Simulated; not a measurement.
## V_Al (−1) in a 72-atom cell of AlN (P6_3mc)

One charge state (−1) of a vacancy in AlN (P6_3mc), run in a cell of 72 host atoms with 1 Al taken out.

Program: an electronic-structure code. Level of theory: plane-wave PAW DFT, r2SCAN; relaxation and single points of a defect supercell at fixed charge in a uniform background. Results are calculated unless marked as measured.

### Step 1. Set-up

The cell holds 71 atoms: 35 Al and 36 N. Its edges and angles: a = 9.320 Å, b = 9.320 Å, c = 9.956 Å, α = 90.0°, β = 90.0°, γ = 120.0°. It derives from AlN (space group P6_3mc). Nearest the centre at fractional (0.444, 0.556, 0.500): N11 at 1.89 Å, N42 at 1.89 Å, N34 at 1.89 Å, N39 at 1.90 Å, Al9 at 3.07 Å, Al40 at 3.07 Å, Al33 at 3.07 Å, Al13 at 3.07 Å. The cell carries charge −1.

Structure file:

```xyz
71
Lattice="9.3196 0.0000 0.0000 -4.6598 8.0710 0.0000 0.0000 0.0000 9.9565" Properties=species:S:1:pos:R:3 pbc="T T T"
Al    1.5533    0.8968    2.4852
Al    0.0000    1.7936    4.9743
N     1.5533    0.8968    4.3848
N     0.0000    1.7936    1.8957
Al    1.5533    0.8968    7.4634
Al    0.0000    1.7936    9.9525
N     1.5533    0.8968    9.3631
N     0.0000    1.7936    6.8739
Al    0.0000    3.5871    2.4852
Al   -1.5533    4.4839    4.9743
N     0.0000    3.5871    4.3848
N    -1.5533    4.4839    1.8957
Al    0.0000    3.5871    7.4634
Al   -1.5533    4.4839    9.9525
N     0.0000    3.5871    9.3631
N    -1.5533    4.4839    6.8739
Al   -1.5533    6.2774    2.4852
Al   -3.1065    7.1742    4.9743
N    -1.5533    6.2774    4.3848
N    -3.1065    7.1742    1.8957
Al   -1.5533    6.2774    7.4634
Al   -3.1065    7.1742    9.9525
N    -1.5533    6.2774    9.3631
N    -3.1065    7.1742    6.8739
Al    4.6598    0.8968    2.4852
Al    3.1065    1.7936    4.9743
N     4.6598    0.8968    4.3848
N     3.1065    1.7936    1.8957
Al    4.6598    0.8968    7.4634
Al    3.1065    1.7936    9.9525
N     4.6598    0.8968    9.3631
N     3.1065    1.7936    6.8739
Al    3.1065    3.5871    2.4852
N     3.1065    3.5871    4.3848
N     1.5533    4.4839    1.8957
Al    3.1065    3.5871    7.4634
Al    1.5533    4.4839    9.9525
N     3.1065    3.5871    9.3631
N     1.5533    4.4839    6.8739
Al    1.5533    6.2774    2.4852
Al    0.0000    7.1742    4.9743
N     1.5533    6.2774    4.3848
N     0.0000    7.1742    1.8957
Al    1.5533    6.2774    7.4634
Al    0.0000    7.1742    9.9525
N     1.5533    6.2774    9.3631
N     0.0000    7.1742    6.8739
Al    7.7663    0.8968    2.4852
Al    6.2130    1.7936    4.9743
N     7.7663    0.8968    4.3848
N     6.2130    1.7936    1.8957
Al    7.7663    0.8968    7.4634
Al    6.2130    1.7936    9.9525
N     7.7663    0.8968    9.3631
N     6.2130    1.7936    6.8739
Al    6.2130    3.5871    2.4852
Al    4.6598    4.4839    4.9743
N     6.2130    3.5871    4.3848
N     4.6598    4.4839    1.8957
Al    6.2130    3.5871    7.4634
Al    4.6598    4.4839    9.9525
N     6.2130    3.5871    9.3631
N     4.6598    4.4839    6.8739
Al    4.6598    6.2774    2.4852
Al    3.1065    7.1742    4.9743
N     4.6598    6.2774    4.3848
N     3.1065    7.1742    1.8957
Al    4.6598    6.2774    7.4634
Al    3.1065    7.1742    9.9525
N     4.6598    6.2774    9.3631
N     3.1065    7.1742    6.8739
```

Screening for the image-charge correction: ε∞ = (4.49, 4.49, 4.72), ε0 = (8.15, 8.15, 9.65), computed on the host (DFPT, PBEsol, on the r2SCAN cell), and a cell off the functional's own equilibrium shifts the ionic part.

The cell's shortest repeat is 9.3 Å.

### Step 2. Geometry, r2SCAN

Each atom starts 0.05 Å or so off its site in a random direction: a symmetric start keeps its symmetry, and would miss off-centre moves and Jahn–Teller distortions. Forces are taken at one point at (¼, ¼, ¼). The cell holds 1 electron more than the neutral one, with a uniform background that keeps it neutral on the whole.

A first try with fixed occupations did not converge (100 cycles in all, 68 s). This run has a Fermi–Dirac width of 0.01 eV.

qm1.relax_smeared/input.yaml

```yaml
crystal:
  lattice:
    - [9.31956554, 9.0e-08, 0.0]
    - [-4.65978284, 8.07098046, 0.0]
    - [0.0, 0.0, 9.95647772]
  atoms:
    - { symbol: Al, position: [0.22222222, 0.11111111, 0.24960167] }
    - { symbol: Al, position: [0.11111111, 0.22222222, 0.49960167] }
    - { symbol: "N", position: [0.22222222, 0.11111111, 0.44039833] }
    - { symbol: "N", position: [0.11111111, 0.22222222, 0.19039833] }
    - { symbol: Al, position: [0.22222222, 0.11111111, 0.74960167] }
    - { symbol: Al, position: [0.11111111, 0.22222222, 0.99960167] }
    - { symbol: "N", position: [0.22222222, 0.11111111, 0.94039833] }
    - { symbol: "N", position: [0.11111111, 0.22222222, 0.69039833] }
    - { symbol: Al, position: [0.22222222, 0.44444444, 0.24960167] }
    - { symbol: Al, position: [0.11111111, 0.55555556, 0.49960167] }
    - { symbol: "N", position: [0.22222222, 0.44444444, 0.44039833] }
    - { symbol: "N", position: [0.11111111, 0.55555556, 0.19039833] }
    - { symbol: Al, position: [0.22222222, 0.44444444, 0.74960167] }
    - { symbol: Al, position: [0.11111111, 0.55555556, 0.99960167] }
    - { symbol: "N", position: [0.22222222, 0.44444444, 0.94039833] }
    - { symbol: "N", position: [0.11111111, 0.55555556, 0.69039833] }
    - { symbol: Al, position: [0.22222222, 0.77777778, 0.24960167] }
    - { symbol: Al, position: [0.11111111, 0.88888889, 0.49960167] }
    - { symbol: "N", position: [0.22222222, 0.77777778, 0.44039833] }
    - { symbol: "N", position: [0.11111111, 0.88888889, 0.19039833] }
    - { symbol: Al, position: [0.22222222, 0.77777778, 0.74960167] }
    - { symbol: Al, position: [0.11111111, 0.88888889, 0.99960167] }
    - { symbol: "N", position: [0.22222222, 0.77777778, 0.94039833] }
    - { symbol: "N", position: [0.11111111, 0.88888889, 0.69039833] }
    - { symbol: Al, position: [0.55555556, 0.11111111, 0.24960167] }
    - { symbol: Al, position: [0.44444444, 0.22222222, 0.49960167] }
    - { symbol: "N", position: [0.55555556, 0.11111111, 0.44039833] }
    - { symbol: "N", position: [0.44444444, 0.22222222, 0.19039833] }
    - { symbol: Al, position: [0.55555556, 0.11111111, 0.74960167] }
    - { symbol: Al, position: [0.44444444, 0.22222222, 0.99960167] }
    - { symbol: "N", position: [0.55555556, 0.11111111, 0.94039833] }
    - { symbol: "N", position: [0.44444444, 0.22222222, 0.69039833] }
    - { symbol: Al, position: [0.55555556, 0.44444444, 0.24960167] }
    - { symbol: "N", position: [0.55555556, 0.44444444, 0.44039833] }
    - { symbol: "N", position: [0.44444444, 0.55555556, 0.19039833] }
    - { symbol: Al, position: [0.55555556, 0.44444444, 0.74960167] }
    - { symbol: Al, position: [0.44444444, 0.55555556, 0.99960167] }
    - { symbol: "N", position: [0.55555556, 0.44444444, 0.94039833] }
    - { symbol: "N", position: [0.44444444, 0.55555556, 0.69039833] }
    - { symbol: Al, position: [0.55555556, 0.77777778, 0.24960167] }
    - { symbol: Al, position: [0.44444444, 0.88888889, 0.49960167] }
    - { symbol: "N", position: [0.55555556, 0.77777778, 0.44039833] }
    - { symbol: "N", position: [0.44444444, 0.88888889, 0.19039833] }
    - { symbol: Al, position: [0.55555556, 0.77777778, 0.74960167] }
    - { symbol: Al, position: [0.44444444, 0.88888889, 0.99960167] }
    - { symbol: "N", position: [0.55555556, 0.77777778, 0.94039833] }
    - { symbol: "N", position: [0.44444444, 0.88888889, 0.69039833] }
    - { symbol: Al, position: [0.88888889, 0.11111111, 0.24960167] }
    - { symbol: Al, position: [0.77777778, 0.22222222, 0.49960167] }
    - { symbol: "N", position: [0.88888889, 0.11111111, 0.44039833] }
    - { symbol: "N", position: [0.77777778, 0.22222222, 0.19039833] }
    - { symbol: Al, position: [0.88888889, 0.11111111, 0.74960167] }
    - { symbol: Al, position: [0.77777778, 0.22222222, 0.99960167] }
    - { symbol: "N", position: [0.88888889, 0.11111111, 0.94039833] }
    - { symbol: "N", position: [0.77777778, 0.22222222, 0.69039833] }
    - { symbol: Al, position: [0.88888889, 0.44444444, 0.24960167] }
    - { symbol: Al, position: [0.77777778, 0.55555556, 0.49960167] }
    - { symbol: "N", position: [0.88888889, 0.44444444, 0.44039833] }
    - { symbol: "N", position: [0.77777778, 0.55555556, 0.19039833] }
    - { symbol: Al, position: [0.88888889, 0.44444444, 0.74960167] }
    - { symbol: Al, position: [0.77777778, 0.55555556, 0.99960167] }
    - { symbol: "N", position: [0.88888889, 0.44444444, 0.94039833] }
    - { symbol: "N", position: [0.77777778, 0.55555556, 0.69039833] }
    - { symbol: Al, position: [0.88888889, 0.77777778, 0.24960167] }
    - { symbol: Al, position: [0.77777778, 0.88888889, 0.49960167] }
    - { symbol: "N", position: [0.88888889, 0.77777778, 0.44039833] }
    - { symbol: "N", position: [0.77777778, 0.88888889, 0.19039833] }
    - { symbol: Al, position: [0.88888889, 0.77777778, 0.74960167] }
    - { symbol: Al, position: [0.77777778, 0.88888889, 0.99960167] }
    - { symbol: "N", position: [0.88888889, 0.77777778, 0.94039833] }
    - { symbol: "N", position: [0.77777778, 0.88888889, 0.69039833] }
  host:
    repeats: [3, 3, 2]
    atoms:
      - { symbol: Al, position: [0.66666667, 0.33333333, 0.49920333] }
      - { symbol: Al, position: [0.33333333, 0.66666667, 0.99920333] }
      - { symbol: "N", position: [0.66666667, 0.33333333, 0.88079667] }
      - { symbol: "N", position: [0.33333333, 0.66666667, 0.38079667] }
total_charge: -1
basis:
  ecutwfc: 500
  xc_grid: 2
hamiltonian:
  xc: r2scan
  pseudopotentials: { kind: paw, paw: { folder: soft_1 } }
kpoints:
  mp_grid: { grid: [1, 1, 1], shift: [0.25, 0.25, 0.25] }
scf:
  occupations: { method: fermi_dirac, width: 0.01 }
  max_iter: 100
output:
  forces: true
  charged_corrections:
    epsilon: [4.49, 4.49, 4.72]
    static_epsilon: [8.15, 8.15, 9.65]
    defect_position: [0.444444, 0.555556, 0.499602]
relax:
  f_tol: 0.02
  max_steps: 80
  random_displacement: { amplitude: 0.05, seed: 5764 }
checkpoint:
  write: "../qm1.relax_smeared.run"
  compress: false
  write_wavefunctions: true
  write_every: 100000
```

On the command line:

```bash
$ dft run input.yaml --threads 4 --pin off --max-ram 15073MiB --backend cpu --events-out ev --progress --plain --runs-dir out
```

Numbers of over 12 decimals in the logs are rounded to 6 here.

The program printed:

```text
[... repeated set-up lines and file paths are left out, and long positions are rounded to six places ...]
Engine: dft, aarch64-unknown-linux-gnu
Pseudopotentials: kind: paw
Pseudopotential: Al, paw, valence charge 3, recommended cutoff 500 eV (meta_gga), soft_1/Al.paw
Pseudopotential: N, paw, valence charge 5, recommended cutoff 500 eV (meta_gga), soft_1/N.paw
Functional definition: r2SCAN
  parameter k0 = 0.174
  parameter k1 = 0.065
  parameter a1 = 4.9479
  exchange = r2scan_x(k0 = k0, k1 = k1, a1 = a1)
  correlation = r2scan_c
Crystal: 71 atoms, lattice volume = 748.907 Å³
Basis set: ecut = 500 eV, 18913 PW (Γ), exchange–correlation on 144×144×150 points (8 copies of the dense FFT grid, shifted against one another)
Bands: 214, of which v1, the nominal top of the filled ones, is band 143 counted from 1 (142 counted from 0)
Symmetry: 1 space group operations
k-points: 1
Non-local potential: Al, projectors of the file, l = 0: 2, l = 1: 2, l = 2: 1
Non-local potential: N, projectors of the file, l = 0: 2, l = 1: 2, l = 2: 1
PAW form: soft (Blöchl's): semilocal exchange-correlation on the pseudo side does not see the compensation charge
PAW frozen core: Al, regenerated for the run's functional (the file was generated under x = pbe(κ = 0.804, μ = 0.219515), c = pbe(β = 0.066725))
PAW frozen core: N, regenerated for the run's functional (the file was generated under x = pbe(κ = 0.804, μ = 0.219515), c = pbe(β = 0.066725))
PAW one-centre angular grid: Al, 302 points (default); XC on 160 Gauss nodes
PAW one-centre angular grid: N, 302 points (default); XC on 160 Gauss nodes
Initial density: superposition of atomic densities (chi_scale 0.1, normalization cell, long waves kept (reshape's long-wave potential 0.16 eV rms))
Initial wavefunctions: pseudopotential atomic-orbital guess
Functional: x = r2scan, c = r2scan; τ floored in thin density (d = 2e-4 eV/Å³)
SCF iter   1: F=—  HF=-32897.788265 eV  |F-HF|=—  |Δ(HF+E_count)|=         —  Δρ=1.30e-1  dr2=1.55e2  dr2_τ=1.84e1  ethr=3.10e-3  ⟨swp⟩=6.0  Hψ=847  notcnv=0  defer=52
preconditioner: auto → Resta (q_TF=auto, 2.324 Å⁻¹)  ε∞=3.3  [insulator: Δε(μ)=0.071 eV  Ē_g=15.002 eV  σ=0.010 eV  W_gap=0.95  n_scr=144 (ndim 8)  ℏωp=22.9 eV  f_vac=0.000  D(μ)=10.61/eV (n_scr^D=58)  ε∞_Penn≈3.3]
SCF iter   2: F=—  HF=-32862.755328 eV  |F-HF|=—  |Δ(HF+E_count)|=    3.50e1  Δρ=5.65e-2  dr2=2.37e1  dr2_τ=4.13e0  ethr=3.10e-3  ⟨swp⟩=4.0  Hψ=489  notcnv=0  defer=66
SCF iter   3: F=—  HF=-32867.857231 eV  |F-HF|=—  |Δ(HF+E_count)|=    5.10e0  Δρ=4.59e-2  dr2=1.89e1  dr2_τ=1.81e0  ethr=3.10e-3  ⟨swp⟩=4.0  Hψ=302  notcnv=0  defer=66
SCF iter   4: F=—  HF=-32866.164810 eV  |F-HF|=—  |Δ(HF+E_count)|=    1.69e0  Δρ=3.44e-2  dr2=1.31e1  dr2_τ=5.72e-1  ethr=3.10e-3  ⟨swp⟩=2.0  Hψ=363  notcnv=0  defer=66
SCF iter   5: F=—  HF=-32866.374639 eV  |F-HF|=—  |Δ(HF+E_count)|=   2.10e-1  Δρ=2.65e-2  dr2=7.11e0  dr2_τ=6.34e-1  ethr=3.10e-3  ⟨swp⟩=3.0  Hψ=268  notcnv=0  defer=64
SCF iter   6: F=—  HF=-32866.306491 eV  |F-HF|=—  |Δ(HF+E_count)|=   6.81e-2  Δρ=3.23e-2  dr2=1.35e1  dr2_τ=5.27e-1  ethr=2.48e-3  ⟨swp⟩=2.0  Hψ=268  notcnv=0  defer=64
SCF iter   7: F=—  HF=-32865.970212 eV  |F-HF|=—  |Δ(HF+E_count)|=   3.36e-1  Δρ=2.65e-2  dr2=9.24e0  dr2_τ=3.01e-1  ethr=2.48e-3  ⟨swp⟩=2.0  Hψ=249  notcnv=0  defer=64
SCF iter   8: F=—  HF=-32865.565759 eV  |F-HF|=—  |Δ(HF+E_count)|=   4.04e-1  Δρ=1.84e-2  dr2=4.42e0  dr2_τ=1.32e-1  ethr=2.48e-3  ⟨swp⟩=2.0  Hψ=153  notcnv=0  defer=64
SCF iter   9: F=—  HF=-32865.367785 eV  |F-HF|=—  |Δ(HF+E_count)|=   1.98e-1  Δρ=1.52e-2  dr2=3.05e0  dr2_τ=5.02e-2  ethr=1.54e-3  ⟨swp⟩=2.0  Hψ=248  notcnv=0  defer=64
SCF iter  10: F=—  HF=-32865.631682 eV  |F-HF|=—  |Δ(HF+E_count)|=   2.64e-1  Δρ=2.40e-2  dr2=7.53e0  dr2_τ=2.48e-1  ethr=1.07e-3  ⟨swp⟩=2.0  Hψ=151  notcnv=0  defer=64  recentre
SCF iter  11: F=—  HF=-32865.297019 eV  |F-HF|=—  |Δ(HF+E_count)|=   3.35e-1  Δρ=1.66e-2  dr2=3.50e0  dr2_τ=1.85e-1  ethr=1.07e-3  ⟨swp⟩=2.0  Hψ=151  notcnv=0  defer=64
SCF iter  12: F=—  HF=-32865.290493 eV  |F-HF|=—  |Δ(HF+E_count)|=   6.53e-3  Δρ=1.23e-2  dr2=1.91e0  dr2_τ=1.55e-1  ethr=1.07e-3  ⟨swp⟩=1.0  Hψ=247  notcnv=0  defer=64
SCF iter  13: F=—  HF=-32865.268255 eV  |F-HF|=—  |Δ(HF+E_count)|=   2.22e-2  Δρ=1.03e-2  dr2=1.37e0  dr2_τ=6.25e-3  ethr=6.66e-4  ⟨swp⟩=1.0  Hψ=150  notcnv=0  defer=64
SCF iter  14: F=—  HF=-32865.251713 eV  |F-HF|=—  |Δ(HF+E_count)|=   1.65e-2  Δρ=6.53e-3  dr2=5.44e-1  dr2_τ=3.61e-2  ethr=4.78e-4  ⟨swp⟩=1.0  Hψ=150  notcnv=0  defer=64
SCF iter  15: F=—  HF=-32865.248919 eV  |F-HF|=—  |Δ(HF+E_count)|=   2.79e-3  Δρ=3.54e-3  dr2=1.60e-1  dr2_τ=1.98e-2  ethr=1.90e-4  ⟨swp⟩=1.0  Hψ=150  notcnv=0  defer=64
SCF iter  16: F=—  HF=-32865.247586 eV  |F-HF|=—  |Δ(HF+E_count)|=   1.33e-3  Δρ=7.15e-4  dr2=6.88e-3  dr2_τ=3.11e-3  ethr=5.59e-5  ⟨swp⟩=1.0  Hψ=150  notcnv=0  defer=64
SCF iter  17: F=—  HF=-32865.247371 eV  |F-HF|=—  |Δ(HF+E_count)|=   2.15e-4  Δρ=1.62e-3  dr2=3.39e-2  dr2_τ=7.34e-4  ethr=2.41e-6  ⟨swp⟩=1.0  Hψ=150  notcnv=0  defer=64
SCF iter  18: F=—  HF=-32865.247493 eV  |F-HF|=—  |Δ(HF+E_count)|=   1.21e-4  Δρ=2.03e-3  dr2=5.30e-2  dr2_τ=3.94e-4  ethr=2.41e-6  ⟨swp⟩=1.0  Hψ=150  notcnv=0  defer=64
[...]
relax step   3: F+E_penalty+E_count = -32868.01604959 eV  Δ(F+E_penalty+E_count) = -7.011e-1 eV  max|allowed force component| = 1.918e-1 eV/Å  Δτ_max = 0.1068 Å  (16 SCF iters, dr2 threshold 8.98e-5 eV, accepted)
relax step   4: F+E_penalty+E_count = -32868.02043852 eV  Δ(F+E_penalty+E_count) = -4.389e-3 eV  max|allowed force component| = 6.999e-2 eV/Å  Δτ_max = 0.0464 Å  (16 SCF iters, dr2 threshold 2.30e-6 eV, accepted)
relax step   5: F+E_penalty+E_count = -32868.02263742 eV  Δ(F+E_penalty+E_count) = -2.199e-3 eV  max|allowed force component| = 5.210e-2 eV/Å  Δτ_max = 0.0231 Å  (14 SCF iters, accepted)
[...]
relax step   6: F+E_penalty+E_count = -32868.02393669 eV  Δ(F+E_penalty+E_count) = -1.299e-3 eV  max|allowed force component| = 3.697e-3 eV/Å  Δτ_max = 0.0060 Å  (11 SCF iters, accepted)
NSCF: frozen V_eff on 1 k-points
the band table was solved once a step of the walk had ended and its energy, with any forces and stress, was formed, with the checks that follow a solve (1111 applications of the Hamiltonian). They found nothing against the state; [...]
iter 1 solved again at ethr=1.77e-11 eV; its pass at ethr=3.10e-3 eV (dr2=5.07e-8 eV) is discarded
SCF iter   1: F=—  HF=-32868.023937 eV  |F-HF|=—  |Δ(HF+E_count)|=         —  Δρ=2.08e-6  dr2=4.53e-8  dr2_τ=2.07e-9  ethr=1.77e-11  ⟨swp⟩=1.0  Hψ=598  notcnv=0
SCF iter   2: F=—  HF=-32868.023937 eV  |F-HF|=—  |Δ(HF+E_count)|=   5.77e-8  Δρ=2.14e-5  dr2=6.38e-6  dr2_τ=2.19e-7  ethr=1.58e-11  ⟨swp⟩=3.0  Hψ=473  notcnv=0  recentre
SCF iter   3: F=-32868.023937 eV  HF=-32868.023937 eV  |F-HF|=5.55e-8  |Δ(HF+E_count)|=   5.67e-8  Δρ=2.32e-6  dr2=6.74e-8  dr2_τ=2.79e-9  ethr=1.58e-11  ⟨swp⟩=1.0  Hψ=482  notcnv=0
SCF 7 converged in 3 iterations: F = -32868.023937 eV  dr2 = 6.74e-8
NSCF: frozen V_eff on 1 k-points
the band table was solved once a step of the walk had ended and its energy, with any forces and stress, was formed, with the checks that follow a solve (803 applications of the Hamiltonian). They found nothing against the state; [...]
SCF converged after 3 iterations
Free energy (F): -32868.023937 eV
Harris-Foulkes:  -32868.023937 eV  (|F-HF|=5.55e-8)
Internal energy: -32868.000900 eV  (E = F + TS)
E sigma→0 (E₀):  -32868.012418 eV
Entropy (-TS):   -0.023037 eV (-0.324 meV/atom)
Fermi energy:    7.359669 eV
--- Per-component energies (eV) ---
  E_band       = 334.335467
  E_kinetic    = 5660.168317
  E_local      = -7771.375257  (includes V_loc(G=0)·N_el)
  E_nonlocal   = 1567.220153
  E_hartree    = 2877.253060
  E_xc         = -3435.804853
  E_vxc        = -4219.375622  (∫ρ·V_xc dr)
  E_paw        = -21305.208136  (= ΣΔE_a)
  E_vpaw       = -883.112768  (= ΣTr[D̂ρ^β])
  E_aug_tail   = 0.000341  (compensation charges beyond the density's cutoff)
  E_vtau       = 226.304023  (kinetic-family band-sum trace: ∫τ·v_τ [+ j·A + Jᵃ·Aᵃ] dr)
  E_ewald      = -10457.086409
  E_core_change = -3.168116  (= ΣΔE_core)
  E_smearing   = -0.023037  (= −TS)
  E_closure    = 0.000000  (closes the sum)
  E_deformation_potential = -16.908889  (in the stress; not in F)
  Σ components = -32868.023937   (vs F -32868.023937, Δ=0.00e0)
--- Forces (eV/Å), atoms counted from 1 ---
  atom   1  Al    -0.00088700     0.00076196    -0.00098601
  atom   2  Al     0.00107502     0.00212959     0.00234882
  [... 6 atoms left out ...]
  atom   9  Al    -0.00010849     0.00182264     0.00220491
  [... 1 atom left out ...]
  atom  11  N      0.00145099    -0.00082782    -0.00034969
  [... 1 atom left out ...]
  atom  13  Al     0.00291864     0.00111761    -0.00087805
  [... 19 atoms left out ...]
  atom  33  Al    -0.00098133    -0.00074777     0.00349381
  atom  34  N     -0.00203427     0.00107047    -0.00139506
  [... 1 atom left out ...]
  atom  36  Al    -0.00097352     0.00063802    -0.00049964
  [... 2 atoms left out ...]
  atom  39  N     -0.00076284     0.00234636    -0.00157138
  atom  40  Al     0.00062209    -0.00175565    -0.00016900
  [... 1 atom left out ...]
  atom  42  N      0.00226796     0.00040927     0.00077127
  [... 1 atom left out ...]
  atom  44  Al    -0.00100494    -0.00316095     0.00111800
  [... 27 atoms left out ...]
  max |Σ_I F_I| component: 2.64e-3 eV/Å
--- Charged-cell corrections in eV (Makov–Payne, q = -1.000 e, ε = [8.150, 8.150, 9.650]) ---
  F (periodic)     = -32868.023937  (uncorrected; the corrections below are reported, never added to it)
  E_corr1          = +0.262777  (monopole, q²α_M/2ε̄L, of the cell on which ε is isotropic)
  F Makov-Payne    = -32867.761159  (F + E_corr1; no measured alignment; for a localised charge, not one spread in a band: unchecked)
  no potential alignment in this run, which stands beside a crystal: run the host's input off dft write-host-input, and read the two finished runs by dft place-levels (neither reads a slab, a wire or a sheet, whose cell leaves a vacuum)
--- Band table (eV) ---
  k-point 0: bands = ["-9.0658", "-8.7827", "-8.6795", "-8.5936", [... 206 left out ...] "17.5667", "17.5853", "17.6917", "17.7383"]
--- Relaxed structure (6 steps of the walk, 6 accepted, 0 SCFs on fresh bases) ---
  F+E_penalty+E_count = -32868.02393669 eV   max|allowed force component| = 3.697e-3 eV/Å
  atoms:
    - { symbol: Al, position: [0.222451, 0.111220, 0.250339] }
    - { symbol: Al, position: [0.112133, 0.221907, 0.501506] }
    [... 6 atoms left out ...]
    - { symbol: Al, position: [0.223635, 0.444351, 0.251716] }
    [... 1 atom left out ...]
    - { symbol: N, position: [0.197711, 0.430942, 0.435929] }
    [... 1 atom left out ...]
    - { symbol: Al, position: [0.221792, 0.444475, 0.748436] }
    [... 19 atoms left out ...]
    - { symbol: Al, position: [0.555061, 0.444919, 0.250146] }
    - { symbol: N, position: [0.567040, 0.432774, 0.434057] }
    [... 1 atom left out ...]
    - { symbol: Al, position: [0.554761, 0.445054, 0.748146] }
    [... 2 atoms left out ...]
    - { symbol: N, position: [0.443600, 0.556331, 0.712024] }
    - { symbol: Al, position: [0.555514, 0.776278, 0.251769] }
    [... 1 atom left out ...]
    - { symbol: N, position: [0.568972, 0.802193, 0.436033] }
    [... 1 atom left out ...]
    - { symbol: Al, position: [0.555429, 0.778118, 0.748443] }
    [... 27 atoms left out ...]
```

It took 1.9 min on 4 threads of Arm Neoverse V2, shared host; peak memory 1.6 GiB.

(Continued in part 2 of 2.)

[Logs are printed without paths, hosts, clocks, repeated set-up lines and the standing remarks that a program may print on its own settings, such as how far it seeks lower states.]

[Hosts, paths, dates, database ids (printed as entryN), source tags and the programs' standing remarks are cut or masked in the printed files.]

[A defect's name tells the site on which it was built; relaxed atoms can leave that site.]

[For some hosts the program warned that the k-mesh of the response run may be too coarse for force constants and the static dielectric constant; such warnings are not shown here.]
